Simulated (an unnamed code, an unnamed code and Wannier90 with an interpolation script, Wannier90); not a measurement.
# Settings in Wannier-interpolated G0W0: CaTiO3 (I4/mcm), part 2 of 4

How do the Wannier model and the GW settings move the interpolated bands of CaTiO3 (I4/mcm)?

Wannier90 4.0.3; maximally localised Wannier functions from the overlaps of LDA states (plane waves, PAW). Known limits of the many-body steps: not at the basis limit; coarse k mesh.

So far: The starting structure; Wannier model on 8×8×8, by Wannier90.

## Step 5: Wannier model on 8×8×8, by Wannier90

w.win

```
num_iter = 1200
conv_tol = 1.0e-8
conv_window = 5
dis_num_iter = 4000
dis_conv_tol = 1.0e-8
dis_mix_ratio = 0.7
write_hr = true
use_ws_distance = false
num_print_cycles = 50
! dft wannier90 interface
! projections by site (counted from 0) and shell: 4 2P, 5 2P, 6 2P, 7 2P, 8 2P, 9 2P, 2 3D, 3 3D
! states of the run's bands (counted from 1): 1-60
num_bands = 60
num_wann  = 28
dis_win_min = 3.62
dis_win_max = 16.06
dis_froz_min = 3.62
dis_froz_max = 12.04
guiding_centres = true
ws_search_size = 2 2 3

begin unit_cell_cart
Ang
                  -2.7492                   2.7492                   3.8914
                   2.7492                  -2.7492                   3.8914
                   2.7492                   2.7492                  -3.8914
end unit_cell_cart

begin atoms_frac
Ca                      0.75                     0.25                      0.5
Ca                      0.25                     0.75                      0.5
Ti                       0.0                      0.0                      0.0
Ti                       0.5                      0.5                      0.0
O                       0.25                     0.25                      0.0
O                       0.75                     0.75                      0.0
O                     0.7284                   0.2284                   0.9568
O                     0.2284                   0.2716                      0.5
O                     0.2716                   0.7716                   0.0432
O                     0.7716                   0.7284                      0.5
end atoms_frac

mp_grid = 8 8 8

[... the mesh's points ...]
```

Started as:

```console
$ OMP_NUM_THREADS=1 mpirun -n 8 wannier90.x w > wannier90.x.log
```

The program printed:

```text
[banner, memory and clock lines left out]
TEM
                                    ------

                              Lattice Vectors (Ang)
                    a_1    -2.749200   2.749200   3.891400
                    a_2     2.749200  -2.749200   3.891400
                    a_3     2.749200   2.749200  -3.891400

                   Unit Cell Volume:     117.64637  (Ang^3)

                        Reciprocal-Space Vectors (Ang^-1)
                    b_1     0.000000   1.142730   0.807317
                    b_2     1.142730   0.000000   0.807317
                    b_3     1.142730   1.142730   0.000000

 *----------------------------------------------------------------------------*
 |   Site       Fractional Coordinate          Cartesian Coordinate (Ang)     |
 +----------------------------------------------------------------------------+
 | ca   1   0.75000   0.25000   0.50000   |    0.00000   2.74920   1.94570    |
 | ca   2   0.25000   0.75000   0.50000   |    2.74920   0.00000   1.94570    |
 | ti   1   0.00000   0.00000   0.00000   |    0.00000   0.00000   0.00000    |
 | ti   2   0.50000   0.50000   0.00000   |    0.00000   0.00000   3.89140    |
 | o    1   0.25000   0.25000   0.00000   |    0.00000   0.00000   1.94570    |
 | o    2   0.75000   0.75000   0.00000   |    0.00000   0.00000   5.83710    |
 | o    3   0.72840   0.22840   0.95680   |    1.25583   4.00503   0.00000    |
 | o    4   0.22840   0.27160   0.50000   |    1.49337   1.25583   0.00000    |
 | o    5   0.27160   0.77160   0.04320   |    1.49337  -1.25583   3.89140    |
 | o    6   0.77160   0.72840   0.50000   |    1.25583   1.49337   3.89140    |
 *----------------------------------------------------------------------------*
                                ------------
[...]
Delta: O_D= -0.2609941E-05 O_OD= -0.3955961E-05 O_TOT= -0.6565902E-05 <-- DLTA
 Cycle:   1200
[...]
Sum of centres and spreads ( 16.495515, 16.493941, 66.123407 )    37.17433625

   1200    -0.776E-05     0.0023526253       37.1743362518     341.47  <-- CONV
        O_D=      0.0018037 O_OD=      1.3536553 O_TOT=     37.1743363 <-- SPRD
 Delta: O_D=  0.1463868E-05 O_OD= -0.9220154E-05 O_TOT= -0.7756287E-05 <-- DLTA
 Final State
[...]
WF centre and spread   27  (  0.000020, -0.000026,  3.891574 )     0.90127725
  WF centre and spread   28  ( -0.000001, -0.000013,  3.891499 )     4.01005113
  Sum of centres and spreads ( 16.495515, 16.493941, 66.123407 )    37.17433625

         Spreads (Ang^2)       Omega I      =    35.818877294
        ================       Omega D      =     0.001803703
                               Omega OD     =     1.353655256
    Final Spread (Ang^2)       Omega Total  =    37.174336252

 Writing checkpoint file w.chk... done

 *---------------------------------------------------------------------------*
 |                               PLOTTING                                    |
 *---------------------------------------------------------------------------*

 All done: wannier90 exiting
```

Frozen up to 3.46 eV; above it the model need not follow the bands. The electronic bands at the labelled points (eV, zero at the valence-band top; v1 is the highest filled band, c1 the lowest empty one):

```csv
point,v4,v3,v2,v1,c1,c2,c3,c4
Γ,-0.41,-0.13,0.00,0.00,1.86,1.86,1.86,4.15
halfway,-0.67,-0.62,-0.61,-0.02,1.93,2.90,2.92,3.97
X,-1.69,-0.71,-0.69,-0.06,2.01,3.73,3.75,3.75
halfway,-1.35,-1.07,-0.91,-0.19,2.33,3.58,3.74,3.75
P,-1.30,-1.30,-0.64,-0.64,2.99,2.99,3.75,3.75
halfway,-1.14,-1.14,-0.63,-0.63,3.08,3.08,3.58,3.58
N,-0.86,-0.86,-0.59,-0.59,3.29,3.29,3.36,3.36
halfway,-0.80,-0.38,-0.38,-0.20,2.37,2.47,2.48,4.08
Γ,-0.41,-0.13,0.00,0.00,1.86,1.86,1.86,4.15
halfway,-0.66,-0.57,-0.57,-0.12,1.95,2.91,2.91,4.05
M,-1.70,-0.66,-0.66,-0.12,2.04,3.70,3.70,3.89
halfway,-1.61,-0.89,-0.76,-0.17,2.20,3.65,3.66,3.87
S,-1.44,-1.20,-0.93,-0.31,2.58,3.48,3.54,3.84
jump to S0,-1.44,-1.20,-0.93,-0.31,2.58,3.48,3.54,3.84
halfway,-0.85,-0.60,-0.52,-0.25,2.49,2.63,2.85,3.83
Γ,-0.41,-0.13,0.00,0.00,1.86,1.86,1.86,4.15
jump to X,-1.69,-0.71,-0.69,-0.06,2.01,3.73,3.75,3.75
halfway,-1.33,-1.04,-0.92,-0.19,2.32,3.55,3.74,3.75
R,-1.30,-1.27,-0.64,-0.63,2.96,3.00,3.72,3.82
jump to G,-1.30,-1.27,-0.64,-0.63,2.96,3.00,3.72,3.82
halfway,-1.35,-1.02,-0.88,-0.23,2.35,3.52,3.69,3.84
M,-1.70,-0.66,-0.66,-0.12,2.04,3.70,3.70,3.89
```

The same for Kohn-Sham, solved directly:

```csv
point,v4,v3,v2,v1,c1,c2,c3,c4
Γ,-0.41,-0.13,0.00,0.00,1.86,1.86,1.86,4.11
X,-1.69,-0.71,-0.69,-0.06,2.01,3.73,3.74,3.75
P,-1.30,-1.30,-0.64,-0.64,2.99,2.99,3.74,3.74
N,-0.86,-0.86,-0.59,-0.59,3.29,3.29,3.36,3.36
Γ,-0.41,-0.13,0.00,0.00,1.86,1.86,1.86,4.11
M,-1.70,-0.66,-0.66,-0.12,2.04,3.70,3.70,3.89
S,-1.44,-1.20,-0.93,-0.31,2.58,3.48,3.54,3.83
S0,-1.44,-1.20,-0.93,-0.31,2.58,3.48,3.54,3.83
Γ,-0.41,-0.13,0.00,0.00,1.86,1.86,1.86,4.11
X,-1.69,-0.71,-0.69,-0.06,2.01,3.73,3.74,3.75
R,-1.30,-1.27,-0.64,-0.63,2.96,3.00,3.71,3.82
G,-1.30,-1.27,-0.64,-0.63,2.96,3.00,3.71,3.82
M,-1.70,-0.66,-0.66,-0.12,2.04,3.70,3.70,3.89
```

The loop ended before it converged.

## Step 6: Wannier model on 8×8×8, by Wannier90

Localised functions give a small Hamiltonian that interpolates between mesh points at no cost.

Changes to w.win since step 5:

```diff
@@ -10,9 +10,9 @@
 ! dft wannier90 interface
-! projections by site (counted from 0) and shell: 4 2P, 5 2P, 6 2P, 7 2P, 8 2P, 9 2P, 2 3D, 3 3D
-! states of the run's bands (counted from 1): 1-60
-num_bands = 60
-num_wann  = 28
-dis_win_min = 3.62
-dis_win_max = 16.06
-dis_froz_min = 3.62
+! projections by site (counted from 0) and shell: 4 2S, 5 2S, 6 2S, 7 2S, 8 2S, 9 2S, 4 2P, 5 2P, 6 2P, 7 2P, 8 2P, 9 2P, 2 3D, 3 3D
+! states of the run's bands (counted from 1): 1-62
+num_bands = 62
+num_wann  = 34
+dis_win_min = -8.76
+dis_win_max = 17.49
+dis_froz_min = -8.76
 dis_froz_max = 12.04
```

The program printed:

```text
[banner, memory and clock lines left out]
TEM
                                    ------

                              Lattice Vectors (Ang)
                    a_1    -2.749200   2.749200   3.891400
                    a_2     2.749200  -2.749200   3.891400
                    a_3     2.749200   2.749200  -3.891400

                   Unit Cell Volume:     117.64637  (Ang^3)

                        Reciprocal-Space Vectors (Ang^-1)
                    b_1     0.000000   1.142730   0.807317
                    b_2     1.142730   0.000000   0.807317
                    b_3     1.142730   1.142730   0.000000

 *----------------------------------------------------------------------------*
 |   Site       Fractional Coordinate          Cartesian Coordinate (Ang)     |
 +----------------------------------------------------------------------------+
 | ca   1   0.75000   0.25000   0.50000   |    0.00000   2.74920   1.94570    |
 | ca   2   0.25000   0.75000   0.50000   |    2.74920   0.00000   1.94570    |
 | ti   1   0.00000   0.00000   0.00000   |    0.00000   0.00000   0.00000    |
 | ti   2   0.50000   0.50000   0.00000   |    0.00000   0.00000   3.89140    |
 | o    1   0.25000   0.25000   0.00000   |    0.00000   0.00000   1.94570    |
 | o    2   0.75000   0.75000   0.00000   |    0.00000   0.00000   5.83710    |
 | o    3   0.72840   0.22840   0.95680   |    1.25583   4.00503   0.00000    |
 | o    4   0.22840   0.27160   0.50000   |    1.49337   1.25583   0.00000    |
 | o    5   0.27160   0.77160   0.04320   |    1.49337  -1.25583   3.89140    |
 | o    6   0.77160   0.72840   0.50000   |    1.25583   1.49337   3.89140    |
 *----------------------------------------------------------------------------*
                                ------------
[...]
Sum of centres and spreads ( 21.993600, 21.993600, 81.719400 )    26.59697254

    800     0.144E-06     0.0000628014       26.5969725357     104.55  <-- CONV
        O_D=      0.0001458 O_OD=      4.2502820 O_TOT=     26.5969725 <-- SPRD
 Delta: O_D=  0.5738753E-07 O_OD=  0.8663654E-07 O_TOT=  0.1440241E-06 <-- DLTA

             <<<     Delta < 1.000E-08  over  5 iterations     >>>
             <<< Wannierisation convergence criteria satisfied >>>

 Final State
[...]
WF centre and spread   33  (  0.000000,  0.000000,  3.891400 )     0.93340394
  WF centre and spread   34  ( -0.000000,  0.000000,  3.891400 )     0.62848623
  Sum of centres and spreads ( 21.993600, 21.993600, 81.719400 )    26.59697234

         Spreads (Ang^2)       Omega I      =    22.346544725
        ================       Omega D      =     0.000145723
                               Omega OD     =     4.250281888
    Final Spread (Ang^2)       Omega Total  =    26.596972336

 Writing checkpoint file w.chk... done

 *---------------------------------------------------------------------------*
 |                               PLOTTING                                    |
 *---------------------------------------------------------------------------*

 All done: wannier90 exiting
```

This step gave:

| Property | Result |
| --- | --- |
| gauge-invariant spread | 22.35 Å² |
| diagonal spread | 1.46e-4 Å² |
| off-diagonal spread | 4.250 Å² |
| total spread | 26.60 Å² |
| disentanglement steps | 105 |
| r.m.s. interpolation error | 1.72e-4 eV |
| r.m.s. error near the gap | 2.69e-4 eV |

Near the gap the model misses directly solved bands by 0.3 meV r.m.s. and by 3 meV at most in the window tested. This tests the starting bands, not the corrections carried with them.

Frozen up to 3.46 eV; above it the model need not follow the bands. Electronic bands along the path, in eV, zero at the valence-band top:

```csv
point,band 37,band 38,band 39,band 40,band 41,band 42,band 43,band 44
Γ,-0.41,-0.13,0.00,0.00,1.86,1.86,1.86,4.14
halfway,-0.67,-0.62,-0.61,-0.02,1.93,2.90,2.92,3.97
X,-1.69,-0.71,-0.69,-0.06,2.01,3.73,3.74,3.75
halfway,-1.35,-1.07,-0.91,-0.19,2.33,3.58,3.74,3.74
P,-1.30,-1.30,-0.64,-0.64,2.99,2.99,3.74,3.74
halfway,-1.14,-1.14,-0.63,-0.63,3.08,3.08,3.58,3.58
N,-0.86,-0.86,-0.59,-0.59,3.29,3.29,3.36,3.36
halfway,-0.80,-0.38,-0.38,-0.20,2.37,2.47,2.48,4.08
Γ,-0.41,-0.13,0.00,0.00,1.86,1.86,1.86,4.14
halfway,-0.66,-0.57,-0.57,-0.12,1.95,2.91,2.91,4.05
M,-1.70,-0.66,-0.66,-0.12,2.04,3.70,3.70,3.89
halfway,-1.62,-0.89,-0.76,-0.17,2.20,3.65,3.66,3.87
S,-1.44,-1.20,-0.93,-0.31,2.58,3.48,3.54,3.85
jump to S0,-1.44,-1.20,-0.93,-0.31,2.58,3.48,3.54,3.85
halfway,-0.85,-0.60,-0.52,-0.25,2.49,2.63,2.85,3.83
Γ,-0.41,-0.13,0.00,0.00,1.86,1.86,1.86,4.14
jump to X,-1.69,-0.71,-0.69,-0.06,2.01,3.73,3.74,3.75
halfway,-1.33,-1.04,-0.92,-0.19,2.32,3.55,3.75,3.76
R,-1.30,-1.27,-0.64,-0.63,2.96,3.00,3.73,3.82
jump to G,-1.30,-1.27,-0.64,-0.63,2.96,3.00,3.73,3.82
halfway,-1.35,-1.02,-0.88,-0.23,2.35,3.52,3.70,3.84
M,-1.70,-0.66,-0.66,-0.12,2.04,3.70,3.70,3.89
```

The same for Kohn-Sham, solved directly:

```csv
point,band 37,band 38,band 39,band 40,band 41,band 42,band 43,band 44
Γ,-0.41,-0.13,0.00,0.00,1.86,1.86,1.86,4.11
X,-1.69,-0.71,-0.69,-0.06,2.01,3.73,3.74,3.75
P,-1.30,-1.30,-0.64,-0.64,2.99,2.99,3.74,3.74
N,-0.86,-0.86,-0.59,-0.59,3.29,3.29,3.36,3.36
Γ,-0.41,-0.13,0.00,0.00,1.86,1.86,1.86,4.11
M,-1.70,-0.66,-0.66,-0.12,2.04,3.70,3.70,3.89
S,-1.44,-1.20,-0.93,-0.31,2.58,3.48,3.54,3.83
S0,-1.44,-1.20,-0.93,-0.31,2.58,3.48,3.54,3.83
Γ,-0.41,-0.13,0.00,0.00,1.86,1.86,1.86,4.11
X,-1.69,-0.71,-0.69,-0.06,2.01,3.73,3.74,3.75
R,-1.30,-1.27,-0.64,-0.63,2.96,3.00,3.71,3.82
G,-1.30,-1.27,-0.64,-0.63,2.96,3.00,3.71,3.82
M,-1.70,-0.66,-0.66,-0.12,2.04,3.70,3.70,3.89
```

[end of part 2 of 4]

[Paths, hosts, dates, memory and timing lines, banners, echoed tables and standing remarks are left out of the program output.]

[Logs are printed without paths, hosts, clocks, repeated set-up lines and the standing remarks that a program may print on its own settings, such as how far it seeks lower states.]

[Runs of the session that timed out or met a known fault of the program may be left out.]

[Hosts, paths, dates, database ids (printed as entryN), source tags and the programs' standing remarks are cut or masked in the printed files.]
